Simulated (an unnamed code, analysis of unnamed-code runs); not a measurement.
# Migration in SrAl2S4 (Cccm): H turning about S, charge +1

Aim: the barrier of one jump in SrAl2S4 (Cccm) at charge +1: H turning about S. The model is a cell of 56 host atoms with 1 H put in; H is the atom that moves.

Program: the unnamed code. Level of theory: plane-wave PAW DFT, HSE06; nudged elastic band between two relaxed defect structures at fixed charge in a uniform background. Results are calculated unless marked as measured.

Most raw output is cut from this account.

## (1) The starting structure

The cell holds 57 atoms: 8 Sr, 16 Al, 32 S and 1 H. Its edges and angles: a = 14.695 Å, b = 11.979 Å, c = 11.937 Å, α = 75.8°, β = 52.2°, γ = 52.0°. It derives from SrAl2S4 (space group Cccm). Nearest the centre at fractional (0.264, 0.736, 0.619): S26 at 0.61 Å, H57 at 1.20 Å, Al10 at 1.73 Å, Al13 at 2.45 Å, Sr6 at 3.00 Å, Sr2 at 3.00 Å, S30 at 3.07 Å, S29 at 3.17 Å. The cell carries charge +1.

The cell's shortest repeat is 11.8 Å.

## (2) Relaxation of the start point, charge +1

The ends come first: from an unrelaxed start the top is counted from too high an energy, and the barrier comes out too low. Small random displacements break the symmetry of the ideal sites, so that the defect can distort if it gains by it. The charge of +1 is set by the electron count, and a uniform background keeps the cell neutral.

Contents of qp1.start/input.yaml:

```yaml
crystal:
  lattice:
    - [0.0, 10.36682946, 10.41564326]
    - [5.91708172, 0.0, 10.41564326]
    - [5.91708172, 10.36682946, 0.0]
  atoms:
    - { symbol: Sr, position: [0.375, 0.875, 0.125] }
    - { symbol: Sr, position: [0.375, 0.875, 0.625] }
    - { symbol: Sr, position: [0.875, 0.375, 0.125] }
    - { symbol: Sr, position: [0.875, 0.375, 0.625] }
    - { symbol: Sr, position: [0.125, 0.625, 0.375] }
    - { symbol: Sr, position: [0.125, 0.625, 0.875] }
    - { symbol: Sr, position: [0.625, 0.125, 0.375] }
    - { symbol: Sr, position: [0.625, 0.125, 0.875] }
[... 45 atom lines left out ...]
    - { symbol: S, position: [0.41742774, 0.41742774, 0.83257226] }
    - { symbol: S, position: [0.91742774, 0.91742774, 0.33257226] }
    - { symbol: S, position: [0.91742774, 0.91742774, 0.83257226] }
    - { symbol: H, position: [0.263698, 0.736302, 0.719442] }
total_charge: 1
basis:
  ecutwfc: 420
  xc_grid: 2
hamiltonian:
  xc: hse06
kpoints:
  mp_grid: { grid: [1, 1, 1], shift: [0.25, 0.25, 0.25] }
scf:
  occupations: { method: fixed }
  max_iter: 100
output:
  forces: true
relax:
  f_tol: 0.02
  max_steps: 70
  random_displacement: { amplitude: 0.03, seed: 7009 }
```

Started as:

```sh
$ dft run input.yaml --threads 32 --pin off --max-ram 84787MiB --backend cuda --events-out ev --progress --plain --runs-dir out --max-vram 78GiB
```

Wall time 50 s (1 × NVIDIA GB200 with 32 threads of Arm Neoverse V2, shared host); peak memory 2.5 GiB.

Step by step:

| step | energy less that of the first step (eV) | largest force component (eV/Å) |
| --- | --- | --- |
| 1 | 0.0000 | 2.4686 |
| 2 | -0.7532 | 0.9403 |
| 3 | -0.9150 | 0.3164 |
| 4 | -0.9548 | 0.7994 |
| 5 | -1.0089 | 0.7535 |
| 6 | -1.1254 | 0.5386 |
| 7 | -1.2186 | 0.7085 |
| 8 | -1.3298 | 0.6997 |
| 9 | -1.4320 | 0.5793 |
| 10 | -1.5158 | 0.3140 |
| 11 | -1.5553 | 0.2825 |
| 12 | -1.5698 | 0.0933 |
| 13 | -1.5663 | 0.3357 |
| 14 | -1.5726 | 0.0224 |
| 15 | -1.5728 | 0.0269 |
| 16 | -1.5729 | 0.0119 |

Relaxation step 13 was tried and not accepted.

The atoms that moved most (Å, from the sites as typed, ahead of the random displacement, the mean shift of all atoms taken out):

| atom | dx | dy | dz | length |
| --- | --- | --- | --- | --- |
| H57 | -1.439 | 0.012 | -0.749 | 1.622 |
| S26 | -0.108 | -0.094 | 0.305 | 0.337 |
| Sr6 | 0.264 | 0.061 | -0.149 | 0.309 |
| Al13 | -0.101 | -0.166 | 0.056 | 0.202 |
| Sr2 | 0.139 | 0.070 | 0.123 | 0.198 |
| Al10 | 0.080 | -0.112 | -0.018 | 0.139 |
| S54 | 0.001 | -0.124 | 0.044 | 0.131 |
| S47 | -0.063 | -0.096 | 0.022 | 0.117 |

Neighbours of H57 at the end:

| atom | distance (Å) |
| --- | --- |
| S26 | 1.350 |
| S54 | 2.799 |
| Sr6 | 2.816 |
| Al13 | 2.939 |
| Al12 | 3.050 |
| S31 | 3.100 |
| Al10 | 3.288 |
| S30 | 3.331 |

This step gave:

```
free energy                                                                                       : -65971.9459 eV
r.m.s. move of the farther half of the atoms                                                      : 0.03977 Å
largest move from the ideal geometry of this structure, a common shift of the far atoms taken out : 1.647 Å
```

The relaxation gained 1.573 eV and ended with a largest force component of 0.012 eV/Å.

## (3) Relaxation of the end point, charge +1

The end point is relaxed in the same cell and settings, so that the two energies compare. Atoms more than 3.2 Å from the middle of the hop start where the first relaxation left them, the nearer ones on or close to their ideal places, with small random displacements.

Contents of qp1.end/input.yaml:

```yaml
crystal:
  lattice:
    - [0.0, 10.36682946, 10.41564326]
    - [5.91708172, 0.0, 10.41564326]
    - [5.91708172, 10.36682946, 0.0]
  atoms:
    - { symbol: Sr, position: [0.37558105, 0.87821701, 0.11935059] }
    - { symbol: Sr, position: [0.375, 0.875, 0.625] }
[... 3 atom lines left out ...]
    - { symbol: Sr, position: [0.125, 0.625, 0.875] }
[... 3 atom lines left out ...]
    - { symbol: Al, position: [0.11864993, 0.88135007, 0.61983544] }
[... 2 atom lines left out ...]
    - { symbol: Al, position: [0.38135007, 0.61864993, 0.38016456] }
[... 12 atom lines left out ...]
    - { symbol: S, position: [0.32364609, 0.67635391, 0.59107748] }
[... 2 atom lines left out ...]
    - { symbol: S, position: [0.17635391, 0.82364609, 0.40892252] }
    - { symbol: S, position: [0.17635391, 0.82364609, 0.90892252] }
[... 10 atom lines left out ...]
    - { symbol: S, position: [0.41459644, 0.91977013, 0.33496245] }
[... 4 atom lines left out ...]
    - { symbol: S, position: [0.08350736, 0.07888478, 0.66683514] }
[... 3 atom lines left out ...]
    - { symbol: S, position: [0.0838609, 0.5826846, 0.67164229] }
[... 5 atom lines left out ...]
    - { symbol: S, position: [0.91987639, 0.91492179, 0.83200405] }
    - { symbol: H, position: [0.264443, 0.735557, 0.517612] }
total_charge: 1
basis:
  ecutwfc: 420
  xc_grid: 2
hamiltonian:
  xc: hse06
kpoints:
  mp_grid: { grid: [1, 1, 1], shift: [0.25, 0.25, 0.25] }
scf:
  occupations: { method: fixed }
  max_iter: 100
output:
  forces: true
relax:
  f_tol: 0.02
  max_steps: 70
  random_displacement: { amplitude: 0.01, seed: 7009 }
```

It took 56 s on 1 × NVIDIA GB200 with 32 threads; peak memory 2.4 GiB; 3.1 min of CPU time.

Step by step:

| step | energy less that of the first step (eV) | largest force component (eV/Å) |
| --- | --- | --- |
| 1 | 0.0000 | 5.5010 |
| 2 | -1.1371 | 1.9177 |
| 3 | -1.4051 | 0.6318 |
| 4 | -1.5775 | 0.8788 |
| 5 | -1.7876 | 1.2683 |
| 6 | -2.0486 | 1.6239 |
| 7 | -2.3126 | 1.9358 |
| 8 | -2.6612 | 1.6922 |
| 9 | -2.8345 | 1.1326 |
| 10 | -2.9539 | 0.6431 |
| 11 | -3.0106 | 0.2861 |
| 12 | -3.0226 | 0.1658 |
| 13 | -3.0224 | 0.1388 |
| 14 | -3.0226 | 0.1658 |
| 15 | -3.0224 | 0.1388 |
| 16 | -3.0246 | 0.1736 |
| 17 | -3.0257 | 0.0182 |
| 18 | -3.0257 | 0.0179 |

Relaxation steps 13, 15 were tried and not accepted.

The atoms that moved most (Å, from the sites as typed, ahead of the random displacement):

| atom | dx | dy | dz | length |
| --- | --- | --- | --- | --- |
| H57 | 0.966 | 0.824 | 0.001 | 1.270 |
| Al10 | 0.488 | -1.129 | 0.000 | 1.230 |
| S26 | -0.239 | 0.200 | 0.004 | 0.312 |
| S54 | -0.018 | 0.185 | -0.023 | 0.188 |
| S56 | 0.010 | -0.163 | 0.041 | 0.168 |
| S46 | 0.012 | -0.149 | -0.009 | 0.150 |
| S28 | -0.129 | 0.057 | 0.003 | 0.141 |
| S47 | 0.079 | 0.104 | -0.034 | 0.135 |

Neighbours of H57 at the end:

| atom | distance (Å) |
| --- | --- |
| S26 | 1.349 |
| Al10 | 2.600 |
| Al13 | 2.699 |
| S46 | 2.892 |
| S56 | 2.894 |
| S30 | 2.926 |
| Sr6 | 3.040 |
| Sr2 | 3.040 |
| S29 | 3.100 |

Numbers from this step:

* free energy: -65972.0257 eV
* r.m.s. move of the farther half of the atoms: 0.05490 Å
* largest move from the ideal geometry of this structure, a common shift of the far atoms taken out: 1.289 Å

The relaxation gained 3.026 eV and ended with a largest force component of 0.018 eV/Å. The end lies 0.080 eV below the start.

## (4) Nudged elastic band, charge +1

3 movable images are laid between the ends on a pair-potential path, which keeps atoms from colliding in the first guess. Each image feels the true force across the path and a spring force along it. The highest image is set to climb to the top of the path.

This step: plane-wave PAW DFT, HSE06; nudged elastic band between two relaxed defect structures at fixed charge in a uniform background.

Contents of qp1.neb/input.yaml:

```yaml
crystal:
  lattice:
    - [0.0, 10.36682946, 10.41564326]
    - [5.91708172, 0.0, 10.41564326]
    - [5.91708172, 10.36682946, 0.0]
  atoms:
    - { symbol: Sr, position: [0.37364052, 0.880648, 0.12224174] }
    - { symbol: Sr, position: [0.37230216, 0.88945657, 0.63433832] }
    - { symbol: Sr, position: [0.87461341, 0.37555342, 0.12650686] }
    - { symbol: Sr, position: [0.87371225, 0.37813798, 0.62807052] }
    - { symbol: Sr, position: [0.11984772, 0.62814314, 0.37943661] }
    - { symbol: Sr, position: [0.09819361, 0.63746653, 0.90757634] }
    - { symbol: Sr, position: [0.62516853, 0.12562777, 0.37672326] }
    - { symbol: Sr, position: [0.62092855, 0.12825809, 0.87744037] }
    - { symbol: Al, position: [0.11698644, 0.88292141, 0.1195018] }
    - { symbol: Al, position: [0.10530074, 0.89288239, 0.6222407] }
    - { symbol: Al, position: [0.61973162, 0.37999898, 0.11742937] }
    - { symbol: Al, position: [0.62193332, 0.38186137, 0.61952912] }
    - { symbol: Al, position: [0.38422467, 0.62104153, 0.36115511] }
    - { symbol: Al, position: [0.37980552, 0.62096274, 0.88012197] }
    - { symbol: Al, position: [0.88037437, 0.12047589, 0.38003001] }
    - { symbol: Al, position: [0.87987854, 0.12005594, 0.8826035] }
    - { symbol: Al, position: [0.36780586, 0.13334751, 0.37179904] }
    - { symbol: Al, position: [0.36815708, 0.13563274, 0.87089162] }
    - { symbol: Al, position: [0.86664054, 0.63094364, 0.3755021] }
    - { symbol: Al, position: [0.86804777, 0.63238529, 0.87214122] }
    - { symbol: Al, position: [0.12703951, 0.37028813, 0.13759438] }
    - { symbol: Al, position: [0.12961949, 0.37436595, 0.63391121] }
    - { symbol: Al, position: [0.62420327, 0.87349187, 0.13587371] }
    - { symbol: Al, position: [0.62984225, 0.87352926, 0.63430345] }
    - { symbol: S, position: [0.320554, 0.67845122, 0.09075313] }
    - { symbol: S, position: [0.34259816, 0.68663778, 0.56294315] }
    - { symbol: S, position: [0.82222966, 0.17793803, 0.09124584] }
    - { symbol: S, position: [0.82459174, 0.17570287, 0.58987864] }
    - { symbol: S, position: [0.1741181, 0.82770409, 0.41014503] }
    - { symbol: S, position: [0.17581385, 0.82486446, 0.90788053] }
    - { symbol: S, position: [0.67523698, 0.32699369, 0.4114679] }
    - { symbol: S, position: [0.67650373, 0.32194093, 0.90928457] }
    - { symbol: S, position: [0.33910674, 0.16283952, 0.07576474] }
    - { symbol: S, position: [0.34016962, 0.16522352, 0.57441268] }
    - { symbol: S, position: [0.8310392, 0.66217524, 0.08225286] }
    - { symbol: S, position: [0.83765698, 0.66260405, 0.57868917] }
    - { symbol: S, position: [0.15814677, 0.3436664, 0.43070977] }
    - { symbol: S, position: [0.15607624, 0.34411026, 0.93253734] }
    - { symbol: S, position: [0.6592901, 0.84236932, 0.43036006] }
    - { symbol: S, position: [0.65888824, 0.84250266, 0.92870385] }
    - { symbol: S, position: [0.41265591, 0.92220113, 0.33785361] }
    - { symbol: S, position: [0.41675488, 0.92314242, 0.83486161] }
    - { symbol: S, position: [0.91503757, 0.41950933, 0.33731181] }
    - { symbol: S, position: [0.91905742, 0.41966517, 0.83292704] }
    - { symbol: S, position: [0.08067008, 0.08302493, 0.16745697] }
    - { symbol: S, position: [0.08156683, 0.08131578, 0.6697263] }
    - { symbol: S, position: [0.58408408, 0.58311288, 0.15660325] }
    - { symbol: S, position: [0.58061144, 0.58445914, 0.66991605] }
    - { symbol: S, position: [0.07975824, 0.5816181, 0.17549197] }
    - { symbol: S, position: [0.08192037, 0.5851156, 0.67453345] }
    - { symbol: S, position: [0.58049789, 0.0827935, 0.17044544] }
    - { symbol: S, position: [0.58063892, 0.08591451, 0.67016113] }
    - { symbol: S, position: [0.41711906, 0.42052024, 0.33189582] }
    - { symbol: S, position: [0.41321319, 0.42575888, 0.82477323] }
    - { symbol: S, position: [0.91666013, 0.92042652, 0.33214386] }
    - { symbol: S, position: [0.91793585, 0.91735279, 0.8348952] }
    - { symbol: H, position: [0.34965361, 0.57838778, 0.63450616] }
total_charge: 1
basis:
  ecutwfc: 420
  xc_grid: 2
hamiltonian:
  xc: hse06
kpoints:
  mp_grid: { grid: [1, 1, 1], shift: [0.25, 0.25, 0.25] }
scf:
  occupations: { method: fixed }
  max_iter: 100
output:
  forces: true
neb:
  images: 3
  f_tol: 0.06
  climbing: true
  initial_path: idpp
  max_iterations: 45
  order_check: false
  final_atoms:
    - { symbol: Sr, position: [0.37786418, 0.87448119, 0.12173893] }
    - { symbol: Sr, position: [0.37680071, 0.87730435, 0.62454792] }
[... 3 atom lines left out ...]
    - { symbol: Sr, position: [0.12333688, 0.62360537, 0.87821106] }
[... 3 atom lines left out ...]
    - { symbol: Al, position: [0.01949983, 0.98079247, 0.61150419] }
[... 2 atom lines left out ...]
    - { symbol: Al, position: [0.37993773, 0.62076061, 0.38313817] }
[... 12 atom lines left out ...]
    - { symbol: S, position: [0.35019833, 0.65049352, 0.58520964] }
[... 2 atom lines left out ...]
    - { symbol: S, position: [0.17857065, 0.82193783, 0.40709054] }
    - { symbol: S, position: [0.17955945, 0.82100614, 0.90672934] }
[... 10 atom lines left out ...]
    - { symbol: S, position: [0.41471661, 0.9199726, 0.33626358] }
[... 4 atom lines left out ...]
    - { symbol: S, position: [0.07144895, 0.09043447, 0.66597407] }
[... 3 atom lines left out ...]
    - { symbol: S, position: [0.08122791, 0.58515529, 0.67029296] }
[... 5 atom lines left out ...]
    - { symbol: S, position: [0.90970071, 0.92931528, 0.82794395] }
    - { symbol: H, position: [0.2191232, 0.78129627, 0.64386358] }
```

It took 57 s on 1 × NVIDIA GB200 with 32 threads; peak memory 3.4 GiB.

Images along the path:

| image | path (Å) | energy (eV) | H57: x, y, z (Å) |
| --- | --- | --- | --- |
| 0 | 0.000 | 0.0000 | 7.177, 10.203, 9.666 |
| 1 | 1.000 | 0.0580 | 7.194, 9.399, 9.167 |
| 2 | 2.001 | 0.3400 | 7.636, 8.853, 9.151 |
| 3 | 2.875 | 0.0480 | 8.123, 8.816, 9.661 |
| 4 | 3.750 | -0.0800 | 8.433, 8.946, 10.420 |

Read from the output:

- free energy: -65971.6058 eV
- barrier forward: 0.3400 eV
- barrier backward: 0.4199 eV
- end less start: -0.07984 eV
- hop length: 1.930 Å

Track of the atom that was set to move:

| image | x (Å) | y (Å) | z (Å) | nearest neighbour | distance (Å) |
| --- | --- | --- | --- | --- | --- |
| 0 | 7.177 | 10.2 | 9.666 | S | 1.35 |
| 1 | 7.194 | 9.399 | 9.167 | S | 1.35 |
| 2 | 7.636 | 8.853 | 9.151 | S | 1.36 |
| 3 | 8.123 | 8.816 | 9.661 | S | 1.351 |
| 4 | 8.433 | 8.946 | 10.42 | S | 1.349 |

The band met its tolerance of 0.06 eV/Å after 10 iterations, with image 2 on top (the start counts as 0). H57, which moves farthest between the ends, has 1 S at 1.35 Å nearest at the start and 1 S at 1.36 Å at the top. In at least one step between neighbouring images a covalent bond changes partner or an atom goes far. The images sample such a step coarsely, so the top may lie higher.

(Part 1 of 2 ends here.)

[Logs are printed without paths, hosts, clocks, repeated set-up lines and the standing remarks that a program may print on its own settings, such as how far it seeks lower states.]

[Hosts, paths, dates, database ids (printed as entryN), source tags and the programs' standing remarks are cut or masked in the printed files.]
